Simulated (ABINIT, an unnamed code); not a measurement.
# CuCl (Nantokite): bands and cutoff in G0W0 with ABINIT, part 2 of 2

What does each rung of G0W0 on CuCl (Nantokite) buy?

ABINIT 10.8.3; PBE and many-body steps on it, plane waves. Known limits of the many-body steps: not at the basis limit; d shell near the gap, gap tends to lie low; coarse k mesh.

So far. Step 3 (Screening, 6×6×6 mesh, 57 bands, screening to 114.3 eV): Local fields lower ε∞ by 5 %. Step 4 (57 bands, 114.3 eV): The gap on the mesh goes from 0.53 eV to 1.36 eV, a correction of +0.83 eV.

The database entry behind the starting cell differs from later determinations by our own check (0.1 to 0.3 % short, probably kX units), so it need not match the best structure at ambient conditions.

In doubt: a PseudoDojo file used here is known to give poor structures and forces, which bears on pressures, cells, forces and phonons.

### Step 6. 157 bands, 212.2 eV

This step: G0W0 on PBE, plane waves, norm-conserving pseudopotentials.

The input, run.abi:

```
acell 3*1.0 Angstrom
rprim 
  -0.000000000000 2.702850000000 2.702850000000
  2.702850000000 -0.000000000000 2.702850000000
  2.702850000000 2.702850000000 -0.000000000000
ntypat 2
znucl 29 17
natom 2
typat 1 2
xred 
  0.000000000000 0.000000000000 0.000000000000
  0.250000000000 0.250000000000 0.250000000000
pp_dirpath "pseudos"
pseudos "Cu.upf, Cl.upf"
ecut 42
ngkpt 6 6 6
nshiftk 1
shiftk 0 0 0
kptopt 1
chksymbreak 0
istwfk *1
occopt 1
irdwfk 1
optdriver 4
nband 157
gwcalctyp 0
ecutsigx 42
symsigma 1
nkptgw 1
kptgw 
  0.0000000000 0.0000000000 0.0000000000
bdgw 
  11 17
ecuteps 7.8
irdscr 1
ppmodel 1
indata_prefix "in"
outdata_prefix "out"
tmpdata_prefix "tmp"
```

Command:

```bash
$ OMP_NUM_THREADS=1 mpirun -n 8 abinit run.abi > log
```

The log of the run:

```text
.Version 10.8.3 of ABINIT. v10.8.2 released Aug 2026.

 Symmetries : space group F-4 3 m (#216); Bravais cF (face-center cubic)
[... echo of the input left out ...]
== DATASET  1 ==================================================================
-   mpi_nproc: 8, omp_nthreads: 1 (-1 if OMP is not activated)

--- !DatasetInfo
iteration_state: {dtset: 1, }
dimensions: {natom: 2, nkpt: 16, mband: 157, nsppol: 1, nspinor: 1, nspden: 1, mpw: 3490, }
cutoff_energies: {ecut:  42.0, pawecutdg:  -1.0, }
electrons: {nelect:   2.60000000E+01, charge:   0.00000000E+00, occopt:   1.00000000E+00, tsmear:   1.00000000E-02, }

 SIGMA: Calculation of the GW corrections

 Based on a program developped by R.W. Godby, V. Olevano, G. Onida, and L. Reining.
 Incorporated in ABINIT by V. Olevano, G.-M. Rignanese, and M. Torrent.
.Using double precision arithmetic ; gwpc =  8

[... cell and pseudopotentials left out ...]
--------------------------------------------------------------------------------

 ==== K-mesh for the wavefunctions ====
 Number of points in the irreducible wedge :    16
[... list of points left out ...]
 Together with 24 symmetry operations and time-reversal symmetry
 yields   216 points in the full Brillouin Zone.

 ==== Q-mesh for screening function ====
 Number of points in the irreducible wedge :    16
[... list of points left out ...]
 Together with 24 symmetry operations and time-reversal symmetry
 yields   216 points in the full Brillouin Zone.

 vcoul_init : cutoff-mode = AUXILIARY_FUNCTION
 q-points for optical limit:   1
     1)      0.000010    0.000020    0.000030
 setmesh: FFT mesh size selected  =    45x   45x   45
          total number of points  =        91125

 Number of electrons calculated from density =   26.0000; Expected =   26.0000
[...]
number of q-points in BZ                          216
 number of frequencies for dSigma/dE                 9
 frequency step for dSigma/dE [eV]                0.25
 number of omega for Sigma on real axis              0
 max omega for Sigma on real axis  [eV]           0.00
 zcut for avoiding poles [eV]                     0.10

 EPSILON^-1 parameters (SCR file):
 dimension of the eps^-1 matrix on file            283
 dimension of the eps^-1 matrix used               283
 number of plane-waves for wavefunctions          3479
 number of bands                                   157
 number of q-points in IBZ                          16
 number of frequencies                               2
 number of real frequencies                          1
 number of imag frequencies                          1

 matrix elements of self-energy operator (all in [eV])

 Perturbative Calculation

--- !SelfEnergy_ee
iteration_state: {dtset: 1, }
kpoint     : [   0.000,    0.000,    0.000, ]
spin       : 1
KS_gap     :    0.533
QP_gap     :    1.192
Delta_QP_KS:    0.659
data: !SigmaeeData |
     Band     E0 <VxcDFT>   SigX SigC(E0)      Z dSigC/dE  Sig(E)    E-E0       E
       11   4.477 -28.889 -35.822   6.169   0.747  -0.339 -29.460  -0.570   3.907
       12   4.477 -28.889 -35.822   6.169   0.747  -0.339 -29.460  -0.570   3.907
       13   4.477 -28.889 -35.822   6.169   0.747  -0.339 -29.460  -0.570   3.907
       14   5.010 -10.304  -6.076  -4.120   0.821  -0.218 -10.215   0.089   5.099
       15  11.118 -11.252  -6.005  -4.614   0.816  -0.225 -10.735   0.517  11.635
       16  11.118 -11.252  -6.005  -4.614   0.816  -0.225 -10.735   0.517  11.635
       17  11.118 -11.252  -6.005  -4.614   0.816  -0.225 -10.735   0.517  11.635

== END DATASET(S) ==============================================================
================================================================================

 -outvars: echo values of variables after computation  --------
           etotal      0.0000000000E+00
            nband         157
             nkpt          16
          spgroup         216
 [... the other variables as echoed above ...]

 Calculation completed.
```

This step gave:

| Property | Result |
| --- | --- |
| G0W0 gap on the points computed | 1.192 eV |
| starting gap on the mesh | 0.5332 eV |
| k of the valence top | 0, 0, 0 |
| k of the conduction bottom | 0, 0, 0 |
| Z at the valence top | 0.747 |
| Z at the conduction bottom | 0.821 |
| least direct G0W0 gap on the computed points | 1.192 eV |

Against G0W0 in ABINIT (6×6×6 mesh, 57 bands, screening to 114.3 eV, Godby-Needs plasmon pole), the gap moves by −0.170 eV.

### Step 7. Screening, 6×6×6 mesh, 367 bands, screening to 326.5 eV

This step: RPA screening on PBE, plane waves, norm-conserving pseudopotentials.

Changes to run.abi since step 6:

```diff
@@ -23,15 +23,8 @@
 irdwfk 1
-optdriver 4
-nband 157
-gwcalctyp 0
-ecutsigx 42
-symsigma 1
-nkptgw 1
-kptgw 
-  0.0000000000 0.0000000000 0.0000000000
-bdgw 
-  11 17
-ecuteps 7.8
-irdscr 1
-ppmodel 1
+optdriver 3
+nband 367
+ecuteps 12
+inclvkb 2
+awtr 1
+symchi 1
 indata_prefix "in"
```

The log of the run:

```text
.Version 10.8.3 of ABINIT. v10.8.2 released Aug 2026.

 Symmetries : space group F-4 3 m (#216); Bravais cF (face-center cubic)
[... echo of the input left out ...]
== DATASET  1 ==================================================================
-   mpi_nproc: 8, omp_nthreads: 1 (-1 if OMP is not activated)

--- !DatasetInfo
iteration_state: {dtset: 1, }
dimensions: {natom: 2, nkpt: 16, mband: 367, nsppol: 1, nspinor: 1, nspden: 1, mpw: 3490, }
cutoff_energies: {ecut:  42.0, pawecutdg:  -1.0, }
[...]
--------------------------------------------------------------------------------
[... chi0 elements left out ...]
 For q-point:  0.000010 0.000020 0.000030
  dielectric constant =   7.7655
  dielectric constant without local fields =   8.2007

  Average fulfillment of the sum rule on Im[epsilon] for q-point    1 :     82.46  [%]
[... wings left out ...]
  q-point number  2        q = ( 0.166667, 0.000000, 0.000000) [r.l.u.]
--------------------------------------------------------------------------------
[... chi0 elements left out ...]
  Average fulfillment of the sum rule on Im[epsilon] for q-point    2 :     90.32  [%]

 [... 14 further q-points ...]
```

This step gave:

| Quantity | Value |
| --- | --- |
| ε∞ with local fields, on this mesh, along the program's q direction | 7.766 |
| the same without local fields | 8.201 |
| plasma frequency | 30.13 eV |
| plane waves in the screening matrix | 531 |

### Step 8. 367 bands, 326.5 eV

This step: G0W0 on PBE, plane waves, norm-conserving pseudopotentials.

Changes to run.abi since step 7:

```diff
@@ -23,8 +23,15 @@
 irdwfk 1
-optdriver 3
+optdriver 4
 nband 367
+gwcalctyp 0
+ecutsigx 42
+symsigma 1
+nkptgw 1
+kptgw 
+  0.0000000000 0.0000000000 0.0000000000
+bdgw 
+  11 17
 ecuteps 12
-inclvkb 2
-awtr 1
-symchi 1
+irdscr 1
+ppmodel 1
 indata_prefix "in"
```

The log of the run:

```text
.Version 10.8.3 of ABINIT. v10.8.2 released Aug 2026.

 Symmetries : space group F-4 3 m (#216); Bravais cF (face-center cubic)
[... echo of the input left out ...]
== DATASET  1 ==================================================================
-   mpi_nproc: 8, omp_nthreads: 1 (-1 if OMP is not activated)

--- !DatasetInfo
iteration_state: {dtset: 1, }
dimensions: {natom: 2, nkpt: 16, mband: 367, nsppol: 1, nspinor: 1, nspden: 1, mpw: 3490, }
cutoff_energies: {ecut:  42.0, pawecutdg:  -1.0, }
[...]
15  11.118 -11.252  -6.005  -4.729   0.818  -0.222 -10.828   0.424  11.542
       16  11.118 -11.252  -6.005  -4.729   0.818  -0.222 -10.828   0.424  11.542
       17  11.118 -11.252  -6.005  -4.729   0.818  -0.222 -10.828   0.424  11.542

== END DATASET(S) ==============================================================
================================================================================

 -outvars: echo values of variables after computation  --------
           etotal      0.0000000000E+00
            nband         367
             nkpt          16
          spgroup         216
 [... the other variables as echoed above ...]

 Calculation completed.
```

Numbers from this step:

```yaml
g0w0_gap_on_the_points_computed: 1.195 eV
starting_gap_on_the_mesh: 0.5332 eV
k_of_the_valence_top: 0, 0, 0
k_of_the_conduction_bottom: 0, 0, 0
least_direct_g0w0_gap_on_the_computed_points: 1.195 eV
```

Against G0W0 in ABINIT (6×6×6 mesh, 157 bands, screening to 212.2 eV, Godby-Needs plasmon pole), the gap moves by +0.003 eV.

### Step 9. The runs together

```csv
run,mesh,bands,screening cutoff (eV),DFT gap (eV),gap on the mesh (eV),direct (eV),ε∞ used
"57 bands, 114.3 eV",6×6×6,57,114.3,0.533,1.362,1.362,7.78
"157 bands, 212.2 eV",6×6×6,157,212.2,0.533,1.192,1.192,7.78
"367 bands, 326.5 eV",6×6×6,367,326.5,0.533,1.195,1.195,7.77
```

### Step 10. What came out

| Quantity | Value |
| --- | --- |
| 57 bands, 114.3 eV | 1.362 eV |
| 157 bands, 212.2 eV | 1.192 eV |
| 367 bands, 326.5 eV | 1.195 eV |
| known limits | not at the basis limit; d shell near the gap, gap tends to lie low; coarse k mesh |

What this shows: From the first rung to the last the gap moves by −0.17 eV. The gap turns back along the series, so no limit is drawn from it. In the G0W0 runs levels were corrected at 1 k point alone, so a gap called «on the mesh» is the least over those, and an edge elsewhere would be missed. The 6×6×6 mesh is coarse for this cell, which bears on the long-range parts of exchange and screening. A d shell, filled or nearly so, lies near the gap. One-shot GW converges very slowly in bands there, not always from below, and on a semilocal start the gap tends to come out low; starts rich in exact exchange can overshoot instead.

[Paths, hosts, dates, memory and timing lines, banners, echoed tables and standing remarks are left out of the program output.]

[Logs are printed without paths, hosts, clocks, repeated set-up lines and the standing remarks that a program may print on its own settings, such as how far it seeks lower states.]

[Runs of the session that timed out or met a known fault of the program may be left out.]

[Hosts, paths, dates, database ids (printed as entryN), source tags and the programs' standing remarks are cut or masked in the printed files.]

[G0W0 gaps are taken among the corrected bands and points alone; a level outside them can change the order at an edge.]

[Where the unnamed code stands beside ABINIT at settings called matched, ABINIT's density can come from a denser mesh and the files from another edition; pairs whose starting gaps differed by over 0.03 eV were left out, so agreement reads better than it is.]
